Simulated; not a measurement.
**Te2Mo (layers cut from the bulk crystal): band gap by G0W0 on PBEsol**

Wanted: the fundamental gap of Te2Mo (layers cut from the bulk crystal) with a many-body correction, and what it costs.

Program: an electronic-structure code. Level of theory: PBEsol, then G0W0 on it, plane waves, PAW. Results are calculated unless marked as measured.

## Step 1: Set-up

The cell holds 9 atoms: 6 Te and 3 Mo. Its edges and angles: a = 3.518 Å, b = 3.518 Å, c = 62.400 Å, α = 90.0°, β = 90.0°, γ = 120.0°. It derives from Te2Mo. Regions: layer 1, 3 atoms (2 Te and 1 Mo); layer 2, 3 atoms (2 Te and 1 Mo); layer 3, 3 atoms (2 Te and 1 Mo). Vacuum lies along c.

The start is a generated structure, not a measured one. At the settings of the band run the largest force is still 0.12 eV/Å. Spin-orbit coupling is left out unless a step names it. The Coulomb interaction is cut off across the vacuum.

## Step 2: Relaxation

Gaps follow bond lengths, so the structure is brought to rest first.

This step: DFT, PBEsol-D3(BJ), plane waves, PAW; PAW set soft_1.

The input, input.yaml:

```yaml
crystal:
  lattice:
    - [3.5182, 0.0, 0.0]
    - [-1.7591, 3.0468505756, 0.0]
    - [0.0, 0.0, 62.4]
  atoms:
    - { symbol: Te, position: [0.33333333, 0.66666667, 0.3591443225] }
    - { symbol: Mo, position: [0.66666667, 0.33333333, 0.388032051] }
    - { symbol: Te, position: [0.33333333, 0.66666667, 0.4169197795] }
    - { symbol: Te, position: [0.66666667, 0.33333333, 0.4711122715] }
    - { symbol: Mo, position: [0.33333333, 0.66666667, 0.5] }
    - { symbol: Te, position: [0.66666667, 0.33333333, 0.5288877285] }
    - { symbol: Te, position: [0.33333333, 0.66666667, 0.5830802205] }
    - { symbol: Mo, position: [0.66666667, 0.33333333, 0.611967949] }
    - { symbol: Te, position: [0.33333333, 0.66666667, 0.6408556775] }
  periodic: [true, true, false]
kpoints:
  mp_grid: { grid: [9, 9, 1] }
hamiltonian:
  xc: pbesol
  dispersion: d3bj
  pseudopotentials: { kind: paw, paw: { folder: soft_1 }, xc_functional: pbe }
scf:
  occupations: { method: fermi_dirac, width: 0.02 }
relax:
  f_tol: 0.01
  max_steps: 100
  cell: {}
output:
  write_density: true
  write_potential: true
  elf: true
  volumetric_format: npy
```

Started as:

```
dft run input.yaml --threads 2 --pin off --max-ram 73728MiB --backend cuda --events-out ev --progress --plain --runs-dir out --devices 1 --max-vram 13GiB
```

Numbers of over 12 decimals in the logs are rounded to 6 here.

The program printed:

```text
GPUs: using 1 of 1 available (devices: 1).
Engine: dft, x86_64-unknown-linux-gnu
Pseudopotentials: kind: paw
Pseudopotential: Te, paw, valence charge 16, recommended cutoff 420 eV (normal), soft_1/Te.paw
Pseudopotential: Mo, paw, valence charge 14, recommended cutoff 420 eV (normal), soft_1/Mo.paw
Functional definition: PBEsol
  exchange = pbesol_x
  correlation = pbesol_c
device memory: the entry about to start is reckoned to put 4.4 GiB on a device that reports 50.7 GiB free (of which the cap on the GPU budget leaves the run 13.0 GiB)
GPU FFT provider: cuFFT
GPU libraries: cuBLAS 13.8.2, cuFFT 12.4.0, cuSOLVER 12.3.4
Crystal: 9 atoms, lattice volume = 668.892 Å³
Basis set: ecut = 420 eV, 12995 PW (Γ), exchange–correlation on 48×48×864 points (8 copies of the dense FFT grid, shifted against one another)
Bands: 83, of which v1, the nominal top of the filled ones, is band 69 counted from 1 (68 counted from 0)
Symmetry: 12 space group operations
Space group: P-6m2 (ITA 187), of the structure as read, at distance tolerance 8.7e-5 Å
k-points: 12 of 81 (time reversal used)
Non-local potential: Te, projectors of the file, l = 0: 2, l = 1: 2, l = 2: 2, l = 3: 1
Non-local potential: Mo, projectors of the file, l = 0: 3, l = 1: 2, l = 2: 2, l = 3: 1
PAW form: soft (Blöchl's): semilocal exchange-correlation on the pseudo side does not see the compensation charge
PAW frozen core: Te, regenerated for the run's functional, and the local potential with it (the file was generated under x = pbe(κ = 0.804, μ = 0.219515), c = pbe(β = 0.066725))
PAW frozen core: Mo, regenerated for the run's functional, and the local potential with it (the file was generated under x = pbe(κ = 0.804, μ = 0.219515), c = pbe(β = 0.066725))
PAW one-centre angular grid: Te, 590 points (default); XC on 64 Gauss nodes
PAW one-centre angular grid: Mo, 590 points (default); XC on 64 Gauss nodes
Initial density: superposition of atomic densities (neutral atoms: chi_scale 0, normalization atom)
Initial wavefunctions: pseudopotential atomic-orbital guess
GPU buffer pool allocated for 248832 grid points (all kernels)
GPU transforms: local potential and band sums: pruned to the plane-wave sphere, on 24×24×432
Functional: x = pbesol(κ = 0.804, μ = 0.123457), c = pbesol(β = 0.046)
SCF iter   1: F=—  HF=-56110.896886 eV  |F-HF|=—  |Δ(HF+E_count)|=         —  Δρ=2.97e-2  dr2=7.93e0  ethr=3.10e-3  ⟨swp⟩=15.8  Hψ=6446  notcnv=0  defer=3
preconditioner: auto → Resta (q_TF=auto, 2.097 Å⁻¹)  ε∞=2.9  [insulator: Δε(μ)=0.932 eV  Ē_g=7.583 eV  σ=0.020 eV  W_gap=1.00  n_scr=82 (ndim 8)  ℏωp=10.6 eV  f_vac=0.654  D(μ)=0.00/eV (n_scr^D=0)  ε∞_Penn≈2.9  vacuum switching on, ρ_ref=4.2e-3 e/Å³]
SCF iter   2: F=—  HF=-56109.492373 eV  |F-HF|=—  |Δ(HF+E_count)|=    1.40e0  Δρ=1.56e-2  dr2=6.32e0  ethr=3.10e-3  ⟨swp⟩=4.1  Hψ=2136  notcnv=0  defer=72
SCF iter   3: F=—  HF=-56108.876690 eV  |F-HF|=—  |Δ(HF+E_count)|=   6.16e-1  Δρ=1.04e-2  dr2=9.91e-1  ethr=3.10e-3  ⟨swp⟩=3.4  Hψ=1506  notcnv=0  defer=72
SCF iter   4: F=—  HF=-56108.720715 eV  |F-HF|=—  |Δ(HF+E_count)|=   1.56e-1  Δρ=4.22e-3  dr2=1.38e-1  ethr=7.18e-4  ⟨swp⟩=2.7  Hψ=1520  notcnv=0  defer=72
SCF iter   5: F=—  HF=-56108.702600 eV  |F-HF|=—  |Δ(HF+E_count)|=   1.81e-2  Δρ=8.53e-4  dr2=1.13e-2  ethr=9.99e-5  ⟨swp⟩=3.2  Hψ=1898  notcnv=0  defer=72
SCF iter   6: F=—  HF=-56108.702167 eV  |F-HF|=—  |Δ(HF+E_count)|=   4.32e-4  Δρ=4.94e-4  dr2=3.84e-3  ethr=8.22e-6  ⟨swp⟩=3.3  Hψ=1761  notcnv=0  defer=72
SCF iter   7: F=—  HF=-56108.702291 eV  |F-HF|=—  |Δ(HF+E_count)|=   1.23e-4  Δρ=1.71e-4  dr2=3.42e-4  ethr=2.79e-6  ⟨swp⟩=3.1  Hψ=1341  notcnv=0  defer=72
SCF iter   8: F=—  HF=-56108.701314 eV  |F-HF|=—  |Δ(HF+E_count)|=   9.77e-4  Δρ=1.44e-4  dr2=1.89e-3  ethr=2.48e-7  ⟨swp⟩=3.7  Hψ=1663  notcnv=0  defer=72
SCF iter   9: F=—  HF=-56108.701520 eV  |F-HF|=—  |Δ(HF+E_count)|=   2.06e-4  Δρ=5.94e-5  dr2=1.45e-4  ethr=2.48e-7  ⟨swp⟩=2.8  Hψ=1347  notcnv=0  defer=72
SCF iter  10: F=—  HF=-56108.701197 eV  |F-HF|=—  |Δ(HF+E_count)|=   3.22e-4  Δρ=1.90e-5  dr2=6.04e-6  ethr=1.05e-7  ⟨swp⟩=2.6  Hψ=1267  notcnv=0  defer=72
SCF iter  11: F=—  HF=-56108.702147 eV  |F-HF|=—  |Δ(HF+E_count)|=   9.49e-4  Δρ=7.61e-6  dr2=7.32e-7  ethr=4.38e-9  ⟨swp⟩=3.5  Hψ=1997  notcnv=0  defer=72
SCF iter  12: F=—  HF=-56108.702147 eV  |F-HF|=—  |Δ(HF+E_count)|=   9.77e-8  Δρ=5.72e-6  dr2=5.41e-7  ethr=5.30e-10  ⟨swp⟩=3.3  Hψ=1652  notcnv=0  defer=72
SCF iter  13: F=-56108.702147 eV  HF=-56108.702147 eV  |F-HF|=2.22e-8  |Δ(HF+E_count)|=   6.18e-8  Δρ=9.96e-7  dr2=2.45e-8  ethr=7.25e-11  ⟨swp⟩=14.2  Hψ=10035  notcnv=0
SCF 1 converged in 13 iterations: F = -56108.702147 eV  dr2 = 2.45e-8
  greatest PAW one-centre occupation: 0.998 electrons in one spin orbital (limit 2), on the Mo atom at site 7 (counted from 0), in its partial waves of l = 0
relax step   1: F+E_penalty+E_count = -56108.70214652 eV  Δ(F+E_penalty+E_count) = +0.000e0 eV  max|allowed force component| = 2.500e-1 eV/Å  Δτ_max = 0.0000 Å  P = -9.271 N/m  Ω = 668.892 Å³  fix = [c, alpha, beta]  reactions: c +0.000 N/m  (13 SCF iters, dr2 threshold 1.00e-7 eV, accepted)
[...]
relax step   2: F+E_penalty+E_count = -56108.81736437 eV  Δ(F+E_penalty+E_count) = -1.152e-1 eV  max|allowed force component| = 2.016e-1 eV/Å  Δτ_max = 0.1971 Å  P = +8.499 N/m  Ω = 611.546 Å³  energy of the carried Pulay correction = +4.548e-3 eV  fix = [c, alpha, beta]  reactions: c +0.000 N/m  (10 SCF iters, dr2 threshold 9.00e-7 eV, accepted)
[...]
relax step   3: F+E_penalty+E_count = -56108.93361056 eV  Δ(F+E_penalty+E_count) = -1.162e-1 eV  max|allowed force component| = 1.161e-1 eV/Å  Δτ_max = 0.1908 Å  P = -0.876 N/m  Ω = 639.699 Å³  energy of the carried Pulay correction = +2.230e-3 eV  fix = [c, alpha, beta]  reactions: c +0.000 N/m  (10 SCF iters, dr2 threshold 9.00e-7 eV, accepted)
[...]
relax step   4: F+E_penalty+E_count = -56108.93641841 eV  Δ(F+E_penalty+E_count) = -2.808e-3 eV  max|allowed force component| = 1.162e-2 eV/Å  Δτ_max = 0.0170 Å  P = +0.045 N/m  Ω = 638.646 Å³  energy of the carried Pulay correction = +2.314e-3 eV  fix = [c, alpha, beta]  reactions: c +0.000 N/m  (6 SCF iters, dr2 threshold 8.43e-7 eV, accepted)
[...]
relax step   5: F+E_penalty+E_count = -56108.93647150 eV  Δ(F+E_penalty+E_count) = -5.310e-5 eV  max|allowed force component| = 1.310e-3 eV/Å  Δτ_max = 0.0055 Å  P = +0.001 N/m  Ω = 638.582 Å³  energy of the carried Pulay correction = +2.319e-3 eV  fix = [c, alpha, beta]  reactions: c +0.000 N/m  (8 SCF iters, dr2 threshold 8.44e-9 eV, accepted)
[...]
relax step   6: F+E_penalty+E_count = -56108.93420622 eV  Δ(F+E_penalty+E_count) = +2.265e-3 eV  max|allowed force component| = 1.289e-3 eV/Å  Δτ_max = 0.0000 Å  P = -0.003 N/m  Ω = 638.582 Å³  fix = [c, alpha, beta]  reactions: c +0.000 N/m  stress off target by 3.30e-3 N/m on what of the cell is left free  SCF on the basis re-selected at this cell (its energy is not comparable with the rows above)  (8 SCF iters)
basis re-selected at this cell: Δ(F+E_penalty+E_count) = +2.265e-3 eV, ΔP = -0.004 N/m vs the last step (what re-selecting the basis moved, of the pressure what is left beyond the Pulay correction that the steps carried, after the strain that the cell walked since its last selection, with what the two solves' SCF thresholds leave and, on support functions, any second-order correction that the steps lacked; it is no m [...]
WARN: The output density's exchange-correlation potential varies sharply where the density is thin. Do not read a vacuum level from v_tot or v_xc, or from such a field of the output density. On a cell that repeats whose density bears no net charge and no dipole along the vacuum's axis use v_es (v_loc + v_h of the components); under efield.dipole_correction with no amplitude use v_es + v_field, which holds any externa [...]
SCF converged after 8 iterations
Free energy (F): -56108.934206 eV
Harris-Foulkes:  -56108.934206 eV  (|F-HF|=4.66e-10)
Internal energy: -56108.934206 eV  (E = F + TS)
E sigma→0 (E₀):  -56108.934206 eV
Fermi energy:    -4.267335 eV
--- Per-component energies (eV) ---
  E_band       = -4089.456173
  E_kinetic    = 2316.154132
  E_local      = -1537195.099681  (includes V_loc(G=0)·N_el)
  E_nonlocal   = 868.534232
  E_hartree    = 767033.249212
  E_xc         = -1260.134394
  E_vxc        = -1276.330923  (∫ρ·V_xc dr)
  E_paw        = -37030.563739  (= ΣΔE_a)
  E_vpaw       = -2869.211833  (= ΣTr[D̂ρ^β])
  E_aug_tail   = 0.000664  (compensation charges beyond the density's cutoff)
  E_ewald      = 749160.501769
  E_disp       = -4.453168  (pairwise vdW)
  E_core_change = 2.876767  (= ΣΔE_core)
  E_smearing   = -0.000000  (= −TS)
  E_closure    = -0.000000  (closes the sum)
  Σ components = -56108.934206   (vs F -56108.934206, Δ=0.00e0)
--- Forces (eV/Å), atoms counted from 1 ---
  atom   1  Te     0.00000000     0.00000000    -0.00030018
  atom   2  Mo    -0.00000000    -0.00000000    -0.00128877
  atom   3  Te     0.00000000     0.00000000    -0.00014881
  atom   4  Te    -0.00000000    -0.00000000    -0.00022286
  atom   5  Mo     0.00000000     0.00000000     0.00000000
  atom   6  Te    -0.00000000    -0.00000000     0.00022286
  atom   7  Te     0.00000000     0.00000000     0.00014881
  atom   8  Mo    -0.00000000    -0.00000000     0.00128877
  atom   9  Te     0.00000000     0.00000000     0.00030018
  max |Σ_I F_I| component: 9.25e-18 eV/Å
--- 2D stress c σ (N/m, compression-positive) ---
       -0.003297      -0.000000      -0.000000
       -0.000000      -0.003297       0.000000
        0.000000       0.000000       0.000000
  P = ½ c Tr σ = -0.0033 N/m
--- Band table (eV; the first three rows and the last of 12) ---
  k-point 0: bands = [... 65 lower, -5.6291, -5.6291, -4.5835, -4.5806, -1.6261, -1.6261, -1.5602, -1.5602, ... 10 higher]
  k-point 1: bands = [... 65 lower, -5.6027, -5.6005, -4.7784, -4.6229, -2.2100, -2.1954, -2.1190, -2.1167, ... 10 higher]
  k-point 2: bands = [... 65 lower, -5.8196, -5.7942, -5.5342, -5.4120, -3.2775, -3.1314, -2.9161, -2.6202, ... 10 higher]
  k-point 11: bands = [... 65 lower, -6.6094, -5.0966, -4.9492, -4.7823, -3.6868, -3.5547, -3.5521, -3.5396, ... 10 higher]
  the weakly bound empty levels are not read free of the cell's end (no_gap_told)
--- Relaxed structure (5 steps of the walk, 5 accepted, 1 SCFs on fresh bases) ---
  F+E_penalty+E_count = -56108.93420622 eV   max|allowed force component| = 1.289e-3 eV/Å   (the final SCF, on the basis selected at the relaxed cell)
  cell:  # Å, volume = 638.5818 Å³
    - [3.437563, 0.0, 0.0]
    - [-1.718781, 2.977017, 0.0]
    - [0.0, 0.0, 62.4]
  atoms:
    - { symbol: Te, position: [0.333333, 0.666667, 0.364078] }
    - { symbol: Mo, position: [0.666667, 0.333333, 0.393159] }
    - { symbol: Te, position: [0.333333, 0.666667, 0.422302] }
    - { symbol: Te, position: [0.666667, 0.333333, 0.470925] }
    - { symbol: Mo, position: [0.333333, 0.666667, 0.5] }
    - { symbol: Te, position: [0.666667, 0.333333, 0.529075] }
    - { symbol: Te, position: [0.333333, 0.666667, 0.577698] }
    - { symbol: Mo, position: [0.666667, 0.333333, 0.606841] }
    - { symbol: Te, position: [0.333333, 0.666667, 0.635922] }
```

Wall time 15 s (1 × NVIDIA H100 80GB HBM3 (shared by 6 runs) with 2 threads of AMD EPYC 7R13 (Zen 3), shared host); peak memory 1.1 GiB; 16 s of CPU time.

Relaxation path:

| step | energy less that of the first step (eV) | largest force component (eV/Å) | volume (Å³) |
| --- | --- | --- | --- |
| 1 | 0.0000 | 0.2500 | 668.89 |
| 2 | -0.1152 | 0.2016 | 611.55 |
| 3 | -0.2315 | 0.1161 | 639.70 |
| 4 | -0.2343 | 0.0116 | 638.65 |
| 5 | -0.2343 | 0.0013 | 638.58 |
| 6* | -0.2321 | 0.0013 | 638.58 |

Relaxation steps marked * repeat the geometry before them on a plane-wave basis chosen anew for their cell, so energy and pressure can jump there.

The run keeps the 12 symmetry operations that it works with, so distortions that break them were not tested.

| cell as run | before | after | change |
| --- | --- | --- | --- |
| a (Å) | 3.518 | 3.438 | -2.3 % |
| b (Å) | 3.518 | 3.438 | -2.3 % |

The atoms that moved most (Å, along periodic axes as changes of fractional coordinates times the final cell, across vacuum about the mean position):

| atom | dx | dy | dz | length |
| --- | --- | --- | --- | --- |
| Te3 | 0.000 | 0.000 | 0.336 | 0.336 |
| Te7 | 0.000 | 0.000 | -0.336 | 0.336 |
| Mo2 | 0.000 | 0.000 | 0.320 | 0.320 |
| Mo8 | 0.000 | 0.000 | -0.320 | 0.320 |
| Te1 | 0.000 | 0.000 | 0.308 | 0.308 |
| Te9 | 0.000 | 0.000 | -0.308 | 0.308 |
| Te6 | 0.000 | 0.000 | 0.012 | 0.012 |
| Te4 | 0.000 | 0.000 | -0.012 | 0.012 |

The relaxed structure:

```cif
data_structure
_symmetry_space_group_name_H-M 'P 1'
_symmetry_Int_Tables_number 1
_cell_length_a 3.4376
_cell_length_b 3.4376
_cell_length_c 62.4000
_cell_angle_alpha 90.000
_cell_angle_beta 90.000
_cell_angle_gamma 120.000
_cell_volume 638.58
loop_
_atom_site_label
_atom_site_type_symbol
_atom_site_fract_x
_atom_site_fract_y
_atom_site_fract_z
_atom_site_occupancy
Te1 Te 0.33333 0.66667 0.36408 1
Mo2 Mo 0.66667 0.33333 0.39316 1
Te3 Te 0.33333 0.66667 0.42230 1
Te4 Te 0.66667 0.33333 0.47093 1
Mo5 Mo 0.33333 0.66667 0.50000 1
Te6 Te 0.66667 0.33333 0.52907 1
Te7 Te 0.33333 0.66667 0.57770 1
Mo8 Mo 0.66667 0.33333 0.60684 1
Te9 Te 0.33333 0.66667 0.63592 1
```

[end of part 1 of 3]

[Paths, hosts, dates, memory and timing lines, banners, echoed tables and standing remarks are left out of the program output.]

[Logs are printed without paths, hosts, clocks, repeated set-up lines and the standing remarks that a program may print on its own settings, such as how far it seeks lower states.]

[Runs of the session that timed out or met a known fault of the program may be left out.]

[Cells called generated may have been cut or substituted from an entry of the Crystallography Open Database or the Materials Project.]

[Hosts, paths, dates, database ids (printed as entryN), source tags and the programs' standing remarks are cut or masked in the printed files.]
